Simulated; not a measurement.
# SrHfO3 (Pm-3m): the G0W0 gap against the k mesh

How dense a mesh does GW need for SrHfO3 (Pm-3m), and how does the time grow?

Calculated with an electronic-structure code; G0W0 on LDA, plane waves, PAW; PAW set soft_1.

### Step 1. Set-up

The structure is cubic, space group Pm-3m (No. 221). The conventional cell has a = 4.114 Å, b = 4.114 Å, c = 4.114 Å, α = 90.00°, β = 90.00°, γ = 90.00°. Nearest to Sr lie 12 O at 2.91 Å. Nearest to Hf lie 6 O at 2.06 Å. Nearest to O lie 2 Hf at 2.06 Å and 4 Sr at 2.91 Å. Farther neighbours and most contacts between anions are not listed.

Structure file:

```cif
data_structure
_symmetry_space_group_name_H-M 'Pm-3m'
_symmetry_Int_Tables_number 221
_cell_length_a 4.1138
_cell_length_b 4.1138
_cell_length_c 4.1138
_cell_angle_alpha 90.000
_cell_angle_beta 90.000
_cell_angle_gamma 90.000
_cell_volume 69.62
loop_
_atom_site_label
_atom_site_type_symbol
_atom_site_symmetry_multiplicity
_atom_site_Wyckoff_symbol
_atom_site_fract_x
_atom_site_fract_y
_atom_site_fract_z
_atom_site_occupancy
Sr1 Sr 1 b 0.50000 0.50000 0.50000 1
Hf1 Hf 1 a 0.00000 0.00000 0.00000 1
O1 O 3 d 0.50000 0.00000 0.00000 1
```

The cell and positions come from the Crystallography Open Database and are kept as given unless a step says otherwise. Spin-orbit coupling is left out unless a step names it.

### Step 2. The 2×2×2 mesh

G0W0 replaces the xc potential by the self-energy, built once from these orbitals. Only a window of levels is corrected, while the sums run over the empty bands that the input names. This step takes PAW set soft_1 files.

Contents of input.yaml:

```yaml
crystal:
  lattice:
    - [4.1138, 0.0, 0.0]
    - [0.0, 4.1138, 0.0]
    - [0.0, 0.0, 4.1138]
  atoms:
    - { symbol: Sr, position: [0.5, 0.5, 0.5] }
    - { symbol: Hf, position: [0.0, 0.0, 0.0] }
    - { symbol: O, position: [0.5, 0.0, 0.0] }
    - { symbol: O, position: [0.0, 0.5, 0.0] }
    - { symbol: O, position: [0.0, 0.0, 0.5] }
kpoints:
  mp_grid: { grid: [2, 2, 2] }
hamiltonian:
  xc: lda
  pseudopotentials: { kind: paw, paw: { folder: soft_1 }, xc_functional: pbe }
scf:
  occupations: { method: fixed }
gw:
  n_empty_bands: 158
  ecut_chi: 100
  qp_bands: [v2, c2]
  qp_kpoints: band_edges
  screening: { model: contour_deformation }
```

Started as:

```
$ dft run input.yaml --threads 4 --pin off --max-ram 138240MiB --backend cuda --events-out ev --progress --plain --runs-dir out --devices 1 --max-vram 26GiB
```

Numbers of over 12 decimals in the logs are rounded to 6 here.

The log of the run:

```text
GPUs: using 1 of 1 available (devices: 1).
Engine: dft, x86_64-unknown-linux-gnu
Pseudopotentials: kind: paw
Pseudopotential: Sr, paw, valence charge 10, recommended cutoff 420 eV (normal), soft_1/Sr.paw
Pseudopotential: Hf, paw, valence charge 26, recommended cutoff 420 eV (normal), soft_1/Hf.paw
Pseudopotential: O, paw, valence charge 6, recommended cutoff 420 eV (normal), soft_1/O.paw
Functional definition: SPW92
  exchange = slater_x
  correlation = pw_c
device memory: the entry about to start is reckoned to put 1.3 GiB on a device that reports 73.2 GiB free (of which the cap on the GPU budget leaves the run 26.0 GiB)
GPU FFT provider: cuFFT
GPU libraries: cuBLAS 13.8.2, cuFFT 12.4.0, cuSOLVER 12.3.4
Crystal: 5 atoms, lattice volume = 69.619 Å³
Basis set: ecut = 420 eV, 1357 PW (Γ)
Bands: 33, of which v1, the nominal top of the filled ones, is band 27 counted from 1 (26 counted from 0)
Symmetry: 48 space group operations
Space group: Pm-3m (ITA 221), of the structure as read, at distance tolerance 4.1e-5 Å
k-points: 4 of 8
Non-local potential: Sr, projectors of the file, l = 0: 3, l = 1: 2, l = 2: 2
Non-local potential: Hf, projectors of the file, l = 0: 3, l = 1: 2, l = 2: 2, l = 3: 3
Non-local potential: O, projectors of the file, l = 0: 2, l = 1: 2, l = 2: 1
PAW form: soft (Blöchl's): semilocal exchange-correlation on the pseudo side does not see the compensation charge
PAW frozen core: Sr, regenerated for the run's functional, and the local potential with it (the file was generated under x = pbe(κ = 0.804, μ = 0.219515), c = pbe(β = 0.066725))
PAW frozen core: Hf, regenerated for the run's functional, and the local potential with it (the file was generated under x = pbe(κ = 0.804, μ = 0.219515), c = pbe(β = 0.066725))
PAW frozen core: O, regenerated for the run's functional, and the local potential with it (the file was generated under x = pbe(κ = 0.804, μ = 0.219515), c = pbe(β = 0.066725))
PAW one-centre angular grid: Sr, 110 points (default); XC on 64 Gauss nodes
PAW one-centre angular grid: Hf, 590 points (default); XC on 64 Gauss nodes
PAW one-centre angular grid: O, 110 points (default); XC on 64 Gauss nodes
Initial density: superposition of atomic densities (chi_scale 0.1, normalization cell, long waves kept (reshape's long-wave potential 0.00 eV rms))
Initial wavefunctions: pseudopotential atomic-orbital guess
GPU buffer pool allocated for 27000 grid points (all kernels)
GPU transforms: local potential and band sums: pruned to the plane-wave sphere, on 27×27×27
Functional: x = slater, c = lda
SCF iter   1: F=—  HF=-20597.652773 eV  |F-HF|=—  |Δ(HF+E_count)|=         —  Δρ=8.65e-2  dr2=3.95e0  ethr=3.10e-3  ⟨swp⟩=5.2  Hψ=477  notcnv=0  defer=14
preconditioner: auto → Resta (q_TF=auto, 2.615 Å⁻¹)  ε∞=4.7  [insulator: Δε(μ)=2.128 eV  Ē_g=15.443 eV  n_scr=18 (ndim 8)  ℏωp=29.5 eV  f_vac=0.000  ε∞_Penn≈4.7]
SCF iter   2: F=—  HF=-20596.687516 eV  |F-HF|=—  |Δ(HF+E_count)|=   9.65e-1  Δρ=3.22e-2  dr2=6.10e-1  ethr=3.10e-3  ⟨swp⟩=3.0  Hψ=294  notcnv=0  defer=11
SCF iter   3: F=—  HF=-20596.516781 eV  |F-HF|=—  |Δ(HF+E_count)|=   1.71e-1  Δρ=1.78e-2  dr2=1.85e-1  ethr=1.13e-3  ⟨swp⟩=2.0  Hψ=208  notcnv=0  defer=14
SCF iter   4: F=—  HF=-20596.476964 eV  |F-HF|=—  |Δ(HF+E_count)|=   3.98e-2  Δρ=5.44e-3  dr2=1.02e-2  ethr=3.42e-4  ⟨swp⟩=3.0  Hψ=256  notcnv=0  defer=13
SCF iter   5: F=—  HF=-20596.480694 eV  |F-HF|=—  |Δ(HF+E_count)|=   3.73e-3  Δρ=2.00e-3  dr2=2.50e-3  ethr=1.89e-5  ⟨swp⟩=2.2  Hψ=242  notcnv=0  defer=12
SCF iter   6: F=—  HF=-20596.479419 eV  |F-HF|=—  |Δ(HF+E_count)|=   1.28e-3  Δρ=3.26e-4  dr2=7.28e-5  ethr=4.63e-6  ⟨swp⟩=2.2  Hψ=256  notcnv=0  defer=14
SCF iter   7: F=—  HF=-20596.479507 eV  |F-HF|=—  |Δ(HF+E_count)|=   8.88e-5  Δρ=1.29e-4  dr2=1.01e-5  ethr=1.35e-7  ⟨swp⟩=2.5  Hψ=243  notcnv=0  defer=10
SCF iter   8: F=—  HF=-20596.479509 eV  |F-HF|=—  |Δ(HF+E_count)|=   1.27e-6  Δρ=2.47e-5  dr2=4.41e-7  ethr=1.87e-8  ⟨swp⟩=2.0  Hψ=213  notcnv=0  defer=10
SCF iter   9: F=-20596.479509 eV  HF=-20596.479509 eV  |F-HF|=2.84e-8  |Δ(HF+E_count)|=   1.39e-7  Δρ=6.71e-6  dr2=3.12e-8  ethr=1.85e-10  ⟨swp⟩=13.2  Hψ=626  notcnv=0
SCF 1 converged in 9 iterations: F = -20596.479509 eV  dr2 = 3.12e-8
[...]
device memory: the entry about to start is reckoned to put 1.9 GiB on a device that reports 73.2 GiB free (of which the cap on the GPU budget leaves the run 26.0 GiB)
NSCF: frozen V_eff on 4 k-points
[...]
device memory: the entry about to start is reckoned to put 3.7 GiB on a device that reports 73.2 GiB free (of which the cap on the GPU budget leaves the run 26.0 GiB)
NSCF: frozen V_eff on 4 k-points
G₀W₀ screening: q 1/4
[... further progress lines ...]
SCF converged after 9 iterations
Free energy (F): -20596.479509 eV
Harris-Foulkes:  -20596.479509 eV  (|F-HF|=2.84e-8)
Internal energy: -20596.479509 eV  (E = F + TS)
E sigma→0 (E₀):  -20596.479509 eV
Fermi energy:    10.113149 eV
--- Per-component energies (eV) ---
  E_band       = -171.082945
  E_kinetic    = 1142.014764
  E_local      = -9545.364515  (includes V_loc(G=0)·N_el)
  E_nonlocal   = 480.692993
  E_hartree    = 4344.567850
  E_xc         = -649.462425
  E_vxc        = -682.532390  (∫ρ·V_xc dr)
  E_paw        = -10508.044988  (= ΣΔE_a)
  E_vpaw       = -255.031313  (= ΣTr[D̂ρ^β])
  E_aug_tail   = 0.002492  (compensation charges beyond the density's cutoff)
  E_ewald      = -5863.927668
  E_core_change = 3.041987  (= ΣΔE_core)
  E_smearing   = -0.000000  (= −TS)
  E_closure    = 0.000000  (closes the sum)
  Σ components = -20596.479509   (vs F -20596.479509, Δ=0.00e0)
--- Band table (eV) ---
  k-point 0: bands = [... 23 lower, 9.1274, 9.9181, 9.9181, 9.9181, 13.5816, 13.5816, 13.5816, 14.5297, ... 2 higher]
  k-point 1: bands = [... 23 lower, 8.0520, 8.4397, 9.7083, 9.7083, 14.1206, 16.4539, 16.4539, 16.4542, ... 2 higher]
  k-point 2: bands = [... 23 lower, 8.6888, 8.6888, 9.2265, 10.0396, 16.4055, 16.4055, 16.7564, 16.9486, ... 2 higher]
  k-point 3: bands = [... 23 lower, 6.5383, 10.1131, 10.1131, 10.1131, 16.2069, 16.2069, 16.2069, 18.0656, ... 2 higher]
--- G₀W₀: contour deformation, 6 samples at zero and on the imaginary axis and 1 off it, 8 q-points, 158 empty bands' worth ---
  eigenvalues of the whole cell's RPA ε∞ on this k-mesh (on a slab, of 1 + 4πα/V) = 6.0509, 6.0509, 6.0509; static W/v taken at q = 0 is 0.165265
  bands read: the sum over 185 bands ends inside a degenerate multiplet in 2 slots, whose members it reads at an even weight; the widest, k=0: bands 184 to 186 (counted from 1) at 2/3 each
  gw.qp_kpoints: band_edges: 4 of 4 stored k-points solved, in 1 pass; an edge of the gap read off the rows below is read off those points alone
    ik  band        ε_KS         Σx   Σc(E_QP)       V_xc       Z   E_QP_lin       E_QP  E_QP is
     0    26      9.9181   -28.3137     5.1520   -22.7149  0.7519     9.4683     9.4713  root
     0    27      9.9181   -28.3137     5.1520   -22.7149  0.7519     9.4683     9.4713  root
     0    28     13.5816    -9.5744    -4.8164   -15.6070  0.8108    14.8168    14.7977  root
     0    29     13.5816    -9.5744    -4.8164   -15.6070  0.8108    14.8168    14.7977  root
     1    26      9.7083   -28.2075     5.1865   -22.5509  0.7514     9.2350     9.2383  root
     1    27      9.7083   -28.2075     5.1865   -22.5509  0.7514     9.2350     9.2383  root
     1    28     14.1206   -10.3981    -4.9828   -16.6632  0.8048    15.4259    15.4029  root
     1    29     16.4539   -13.1202    -5.0829   -19.6781  0.7726    17.9678    17.9289  root
     2    26      9.2265   -28.4534     5.3298   -22.5932  0.7515     8.6917     8.6961  root
     2    27     10.0396   -25.4889     4.6324   -20.5376  0.7491     9.7194     9.7208  root
     2    28     16.4055   -13.2639    -4.9209   -19.6694  0.7734    17.9285    17.8901  root
     2    29     16.4055   -13.2639    -4.9209   -19.6694  0.7734    17.9285    17.8901  root
     3    26     10.1131   -25.7125     4.6778   -20.7206  0.7486     9.7977     9.7990  root
     3    27     10.1131   -25.7125     4.6778   -20.7206  0.7486     9.7977     9.7990  root
     3    28     16.2069    -7.4789    -4.8455   -13.5275  0.8163    17.4292    17.4098  root
     3    29     16.2069    -7.4789    -4.8455   -13.5275  0.8163    17.4292    17.4098  root
```

Elapsed: 6.3 s, on 1 × NVIDIA H100 80GB HBM3 (shared by 3 runs) with 4 threads of AMD EPYC 7R13 (Zen 3), shared host; peak memory 1.1 GiB.

This step gave:

- bands summed: 185
- RPA ε∞ on this mesh (eigenvalues): 6.051, 6.051, 6.051
- plane waves in the screening matrix: 171
- q-points in the mesh: 8
- G0W0 gap on the mesh: 4.999 eV
- k of the valence top: -0.5, -0.5, -0.5
- k of the conduction bottom: 0, 0, 0
- starting gap on the mesh: 3.468 eV
- Z at the valence top: 0.7486
- Z at the conduction bottom: 0.8108
- least direct G0W0 gap on the computed points: 5.326 eV

The gap on the mesh goes from 3.47 eV to 5.00 eV, a correction of +1.53 eV. Between the two edge states, bare exchange in place of the xc potential would open the gap by 11.02 eV, and correlation takes back 9.49 eV.

### Step 3. The 4×4×4 mesh

Only the mesh changes. It samples the long-range screening, which converges on its own terms.

Changes to input.yaml since step 2:

```diff
@@ -12,3 +12,3 @@
 kpoints:
-  mp_grid: { grid: [2, 2, 2] }
+  mp_grid: { grid: [4, 4, 4] }
 hamiltonian:
```

The log of the run:

```text
GPUs: using 1 of 1 available (devices: 1).
[...]
GPU FFT provider: cuFFT
GPU libraries: cuBLAS 13.8.2, cuFFT 12.4.0, cuSOLVER 12.3.4
Crystal: 5 atoms, lattice volume = 69.619 Å³
Basis set: ecut = 420 eV, 1357 PW (Γ)
Bands: 33, of which v1, the nominal top of the filled ones, is band 27 counted from 1 (26 counted from 0)
Symmetry: 48 space group operations
[...]
k-points: 10 of 64
[...]
GPU buffer pool allocated for 27000 grid points (all kernels)
[...]
SCF iter   1: F=—  HF=-20598.510228 eV  |F-HF|=—  |Δ(HF+E_count)|=         —  Δρ=9.21e-2  dr2=4.90e0  ethr=3.10e-3  ⟨swp⟩=5.1  Hψ=1218  notcnv=0  defer=30
[...]
SCF iter   9: F=-20597.121635 eV  HF=-20597.121635 eV  |F-HF|=4.68e-8  |Δ(HF+E_count)|=   3.58e-9  Δρ=8.65e-6  dr2=6.30e-8  ethr=1.85e-10  ⟨swp⟩=10.1  Hψ=1615  notcnv=0
SCF 1 converged in 9 iterations: F = -20597.121635 eV  dr2 = 6.30e-8
[...]
0    26      9.8362   -27.9716     4.7269   -22.7656  0.7651     9.3545     9.3572  root
     0    27      9.8362   -27.9716     4.7269   -22.7656  0.7651     9.3545     9.3572  root
     0    28     13.6639    -9.7614    -4.4394   -15.5334  0.8264    15.0130    14.9966  root
     0    29     13.6639    -9.7614    -4.4394   -15.5334  0.8264    15.0130    14.9966  root
     1    26      9.6996   -27.8594     4.7361   -22.6297  0.7651     9.2031     9.2060  root
     1    27      9.6996   -27.8594     4.7361   -22.6297  0.7651     9.2031     9.2060  root
     1    28     13.9101   -10.0615    -4.5152   -15.9351  0.8241    15.2862    15.2685  root
     1    29     14.9759   -11.3810    -4.4378   -17.2559  0.8103    16.4353    16.4130  root
[...]
9    26     10.0249   -25.6385     4.4934   -20.7402  0.7570     9.6179     9.6199  root
     9    27     10.0249   -25.6385     4.4934   -20.7402  0.7570     9.6179     9.6199  root
     9    28     16.1883    -7.6165    -4.5429   -13.5270  0.8300    17.5752    17.5558  root
     9    29     16.1883    -7.6165    -4.5429   -13.5270  0.8300    17.5752    17.5558  root
[key lines of the parts left out:]
SCF converged after 9 iterations
Free energy (F): -20597.121635 eV
Fermi energy:    10.024861 eV
```

Wall time 6.7 s (1 × NVIDIA H100 80GB HBM3 (shared by 3 runs) with 4 threads); peak memory 1.1 GiB; 8.9 s of CPU time.

This step gave:

```
bands summed                                 : 185
RPA ε∞ on this mesh (eigenvalues)            : 4.445, 4.445, 4.445
plane waves in the screening matrix          : 171
q-points in the mesh                         : 64
G0W0 gap on the mesh                         : 5.377 eV
k of the valence top                         : -0.5, -0.5, -0.5
k of the conduction bottom                   : 0, 0, 0
starting gap on the mesh                     : 3.639 eV
Z at the valence top                         : 0.7570
Z at the conduction bottom                   : 0.8264
least direct G0W0 gap on the computed points : 5.639 eV
```

Against the run with 2×2×2 mesh, 158 empty bands, screening to 100 eV, PAW set soft_1 files, the gap moves by +0.38 eV, while the start moved by +0.17 eV.

### Step 4. The 6×6×6 mesh

Changes to input.yaml since step 3:

```diff
@@ -12,3 +12,3 @@
 kpoints:
-  mp_grid: { grid: [4, 4, 4] }
+  mp_grid: { grid: [6, 6, 6] }
 hamiltonian:
```

The log of the run:

```text
GPUs: using 1 of 1 available (devices: 1).
[...]
GPU FFT provider: cuFFT
GPU libraries: cuBLAS 13.8.2, cuFFT 12.4.0, cuSOLVER 12.3.4
Crystal: 5 atoms, lattice volume = 69.619 Å³
Basis set: ecut = 420 eV, 1357 PW (Γ)
Bands: 33, of which v1, the nominal top of the filled ones, is band 27 counted from 1 (26 counted from 0)
Symmetry: 48 space group operations
[...]
k-points: 20 of 216
[...]
1    29     14.3247   -10.7269    -4.3506   -16.4569  0.8190    15.7222    15.7040  root
[...]
19    26     10.0222   -25.6260     4.4799   -20.7408  0.7575     9.6150     9.6169  root
    19    27     10.0222   -25.6260     4.4799   -20.7408  0.7575     9.6150     9.6169  root
    19    28     16.1876    -7.6315    -4.5199   -13.5270  0.8310    17.5821    17.5631  root
    19    29     16.1876    -7.6315    -4.5199   -13.5270  0.8310    17.5821    17.5631  root
[key lines of the parts left out:]
SCF converged after 9 iterations
Free energy (F): -20597.131630 eV
Fermi energy:    10.022226 eV
```

Run time: 18 s. Hardware: 1 × NVIDIA H100 80GB HBM3 (shared by 3 runs) with 4 threads; peak memory 1.3 GiB.

This step gave:

| Property | Result |
| --- | --- |
| bands summed | 185 |
| RPA ε∞ on this mesh (eigenvalues) | 4.353, 4.353, 4.353 |
| plane waves in the screening matrix | 171 |
| G0W0 gap on the mesh | 5.384 eV |
| k of the valence top | -0.5, -0.5, -0.5 |
| k of the conduction bottom | 0, 0, 0 |
| starting gap on the mesh | 3.644 eV |
| least direct G0W0 gap on the computed points | 5.642 eV |

Against the run with 4×4×4 mesh, 158 empty bands, screening to 100 eV, PAW set soft_1 files, the gap moves by +0.007 eV.

### Step 5. The meshes together

Times are wall times on 1 × NVIDIA H100 80GB HBM3 (shared by 3 runs) with 4 threads of AMD EPYC 7R13 (Zen 3), shared host, good to a factor of about two.

| mesh | points | irreducible | start (eV) | G0W0 (eV) | shift (eV) | RPA ε∞ (mean) | time |
| --- | --- | --- | --- | --- | --- | --- | --- |
| 2×2×2 | 8 | 4 | 3.468 | 4.999 | +1.530 | 6.05 | 6.3 s |
| 4×4×4 | 64 | 10 | 3.639 | 5.377 | +1.738 | 4.44 | 6.7 s |
| 6×6×6 | 216 | 20 | 3.644 | 5.384 | +1.739 | 4.35 | 18 s |

### Step 6. What came out

| Item | Value |
| --- | --- |
| 2×2×2 | 4.999 eV (shift +1.530) |
| 4×4×4 | 5.377 eV (shift +1.738) |
| 6×6×6 | 5.384 eV (shift +1.739) |
| settings | LDA start, 158 empty bands, 100 eV |

What this shows: The shift is +1.53 eV on 2×2×2 and +1.74 eV on 6×6×6; the last step moves it by +0.002 eV. The RPA ε∞ (mean) ranges from 4.35 to 6.05 and ends at 4.35; the coarsest mesh overstates it. The starting gap changes too, by 0.18 eV, since the meshes hold different points and converge the density differently. From 8 to 216 points the time grows 2.9-fold. Bands and cutoff are modest here, so the values stand off the basis limit. This is the ideal cubic cell; many perovskites, halides above all, are cubic only on average, and local tilts or off-centring can widen the gap. The many-body steps are scalar-relativistic: spin-orbit coupling is not in them.

[Paths, hosts, dates, memory and timing lines, banners, echoed tables and standing remarks are left out of the program output.]

[Logs are printed without paths, hosts, clocks, repeated set-up lines and the standing remarks that a program may print on its own settings, such as how far it seeks lower states.]

[Runs of the session that timed out or met a known fault of the program may be left out.]

[Cells called generated may have been cut or substituted from an entry of the Crystallography Open Database or the Materials Project.]

[Hosts, paths, dates, database ids (printed as entryN), source tags and the programs' standing remarks are cut or masked in the printed files.]
